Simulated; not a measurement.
# Electronic dielectric constant of β-Ga₂O₃ under uniform compression: fixed-polarisability rules and the implied volume dependence of the polarisability

When a transparent crystal is compressed, its refractive index changes along with its thickness, and an optical measurement of strain has to separate the two. The usual density rules hold the polarisability of the material fixed. We derive them, apply them to the monoclinic β phase of Ga₂O₃, and ask what change of polarisability a band-structure calculation implies.

## From dipoles to the density rules

Let each formula unit, of volume V, carry a dipole proportional to the field acting on it. In Gaussian units

P = (α/V) E_loc, E_loc = E + bP.

The first approximation is to represent the crystal by such localised dipoles. The second is the choice of b. Lorentz cuts a sphere around the dipole. The charge on its wall has density −P cos θ and gives at the centre a field along P of

∫₀^π P cos²θ · 2π sin θ dθ = 2πP · (2/3) = 4πP/3.

The dipoles inside the sphere add nothing at a site of cubic symmetry, so b = 4π/3. Without a local field, b = 0.

Eliminating E_loc, with s = α/V, gives P = sE/(1 − bs), and therefore

ε = 1 + 4πP/E = 1 + 4πs/(1 − bs).

For b = 4π/3 we have ε + 2 = 3/(1 − 4πs/3), and division gives the Lorentz-Lorenz relation

x ≡ (ε − 1)/(ε + 2) = 4πα/(3V).

For b = 0 we get the Drude form

ε − 1 = 4πα/V.

With α fixed, Vx is constant in the first case and V(ε − 1) in the second. The Gladstone-Dale rule, that V(n − 1) is constant with n = √ε, is empirical.

For small ε − 1, x ≈ (ε − 1)/3 and n − 1 ≈ (ε − 1)/2, so the three rules agree. In general, with density ρ ∝ 1/V, their slopes are

- Drude: dε/d ln ρ = ε − 1
- Gladstone-Dale: dε/d ln ρ = 2n(n − 1) = (ε − 1) · 2n/(n + 1)
- Lorentz-Lorenz: dε/d ln ρ = (ε − 1)(ε + 2)/3

Near n = 2 these stand in the ratio 1 : 4/3 : 2. All are positive, so ε must rise under compression.

If instead α ∝ V^Λ, then x ∝ V^(Λ−1), and two points give

Λ = ln(α₂/α₁)/ln(V₂/V₁).

Λ = 0 is the fixed dipole, Λ = 1 leaves ε unchanged, and Λ > 1 makes ε fall under compression.

## The worked example

| quantity | symbol | value | unit | origin |
| --- | --- | --- | --- | --- |
| volume per formula unit, reference cell | V_1 | 52.21 | Å³ | from the cell |
| electronic dielectric constant there, mean of the principal values (independent particles, no local fields) | ε_1 | 4.139 | – | computed [1] |
| volume per formula unit, scaled cell | V_2 | 50.12 | Å³ | from the cell |
| computed constant at the second volume, used only to infer the change of polarisability | ε_2 | 4.023 | – | computed [1] |
| least direct gap at the first volume | E(g,1) | 2.46 | eV | computed [1] |
| least direct gap at the second volume | E(g,2) | 2.83 | eV | computed [1] |

[1] Computed: unnamed code, DFT, PBE, plane-wave PAW, default files, scalar-relativistic, independent-particle optical response without local fields.

The dielectric constants are computed means of the three principal values. The starting structure of one or more of the runs came from the Crystallography Open Database. The second cell is a uniform scaling of the first, with fractional atomic positions kept.

The density ratio is

ρ₂/ρ₁ = V₁/V₂ = 52.21 Å³ / 50.12 Å³ = 1.042.

**Lorentz-Lorenz.** The factor x is formed at the first volume, scaled with the density, and turned back into ε:

x₁ = (4.139 − 1)/(4.139 + 2) = 0.5113

x₂ = 0.5113 × 1.042 = 0.5328

ε_LL = (1 + 2x₂)/(1 − x₂) = (1 + 2 × 0.5328)/(1 − 0.5328) = 4.421

**Drude form.**

ε_D = 1 + (4.139 − 1) × 1.042 = 4.271

**Gladstone-Dale.**

ε_GD = [1 + (√4.139 − 1) × 1.042]² = 4.318

**Implied polarisability.** Here the computed ε₂ enters as an input, so the exponent is a fit to two points and not a prediction. From α = 3Vx/(4π),

α₁ = 3 × 52.21 Å³ × 0.5113/(4π) = 6.373 Å³

α₂ = [3 × 50.12 Å³/(4π)] × (4.023 − 1)/(4.023 + 2) = 6.005 Å³

Λ = ln(6.005/6.373)/ln(50.12/52.21) = (−0.05948)/(−0.04085) = 1.5

| step | symbol | value | unit |
| --- | --- | --- | --- |
| ratio of densities | ρ_2/ρ_1 | 1.042 | – |
| Clausius-Mossotti factor at the first volume | x_1 | 0.5113 | – |
| scaled factor | x_2 | 0.5328 | – |
| Lorentz-Lorenz prediction | ε_LL | 4.421 | – |
| Drude-form prediction | ε_D | 4.271 | – |
| Gladstone-Dale prediction | ε_GD | 4.318 | – |
| polarisability at the first volume | α_1 | 6.373 | Å³ |
| polarisability implied at the second volume | α_2 | 6.005 | Å³ |
| exponent of the polarisability | Λ | 1.5 | – |

| quantity | estimate | reference | unit | estimate less reference |
| --- | --- | --- | --- | --- |
| Lorentz-Lorenz, against the calculation at the second volume | 4.421 | 4.023 (a) | – | +0.40 (+9.9 %) |
| Drude form, against the calculation at the second volume | 4.271 | 4.023 (a) | – | +0.25 (+6.2 %) |
| Gladstone-Dale, against the calculation at the second volume | 4.318 | 4.023 (a) | – | +0.29 (+7.3 %) |

(a) Full calculation, as in [1].

## What fails, and why

The percentage errors understate the failure. The rules predict changes of +0.282 (Lorentz-Lorenz), +0.132 (Drude) and +0.179 (Gladstone-Dale), while the computed change is −0.116. All three have the wrong sign, and assuming no change at all would have been closer.

The local field is not to blame for the sign. The sites in this crystal are not cubic, so b need not equal 4π/3, but under uniform scaling the dipole sums keep b constant. For any constant b and fixed α,

dε/ds = 4π/(1 − bs)² > 0.

The fixed polarisability is therefore the assumption that fails.

The size of Λ does depend on b. The reference is an independent-particle sum without local fields, for which b = 0 is the more natural reading. Calling that exponent Λ₀, and using d ln x = 3 dε/[(ε − 1)(ε + 2)], we find

Λ₀ − 1 = (Λ − 1)(ε + 2)/3.

The last factor is about 2, so Λ₀ is about 2. Both readings exceed 1, and α is an effective quantity in either.

A bound-electron model shows the mechanism. N electrons with resonance energy E_P = ħω₀ have α = Ne²/(mω₀²), so with b = 0

ε − 1 ∝ 1/(V E_P²).

This is Penn's picture. Λ₀ ≈ 2 means E_P ∝ 1/V: the average gap widens by about 4 % here, outrunning the 2 % rise of the plasma energy, which goes as V^(−1/2). The least direct gap widens by 0.37 eV, or about 15 %. It has the right sign but is a poor measure of the average, since most of the polarisability comes from transitions well above the edge.

The reference has its own bias. Semilocal transition energies lie too low, which raises ε. If their shifts with volume are about right, it also exaggerates the relative widening and hence Λ. In the oscillator model, Λ₀ would drop to 1 only if the true average transition energy were about twice the computed one. Counting six valence electrons for each O and three for each Ga, 24 per formula unit, the relation ε − 1 = (ħω_p/E_P)², with ħω_p the plasma energy, puts E_P at roughly 14 eV. The usual gap error of a few eV is too small to double that, so we argue that the sign is safe while the magnitude is probably somewhat high. Under real hydrostatic pressure the monoclinic cell also shrinks unevenly and the atoms shift within it, which this scaling excludes.

## Use in an experiment

Consider interference fringes from a β-Ga₂O₃ plate of thickness L under pressure, at a wavelength well inside the transparent range. The fringe order follows nL, and for uniform scaling

Δ ln(nL) = ½ Δ ln ε + ⅓ Δ ln V.

For this 4 % compression the computed ε gives a fall of nL by about 3 %, shared nearly equally between index and thickness. Lorentz-Lorenz with fixed α gives a rise of about 2 %, so the fringes would be expected to move the wrong way.

To predict the direction of the fringe shift, it is enough to know that ε does not rise. To extract the compression from the fringe count within 10 %, the index contribution must be known to about 20 %, which means Λ to about 0.1. The present value should not be trusted that far, and it is a mean over directions, whereas a polarised beam samples one. It serves to plan the measurement; a strain gauge needs a calibration for the orientation used.

Wall times in the study that this comes from, which may hold more runs than are used here (SCF and optical response, PBE, Ga2O3, 10 atoms, k-mesh 8×8×4, cutoff 420 eV, dense mesh 8×8×4): 2 runs, 96 to 99 s each, on 4 threads of Arm Neoverse V2, shared host.
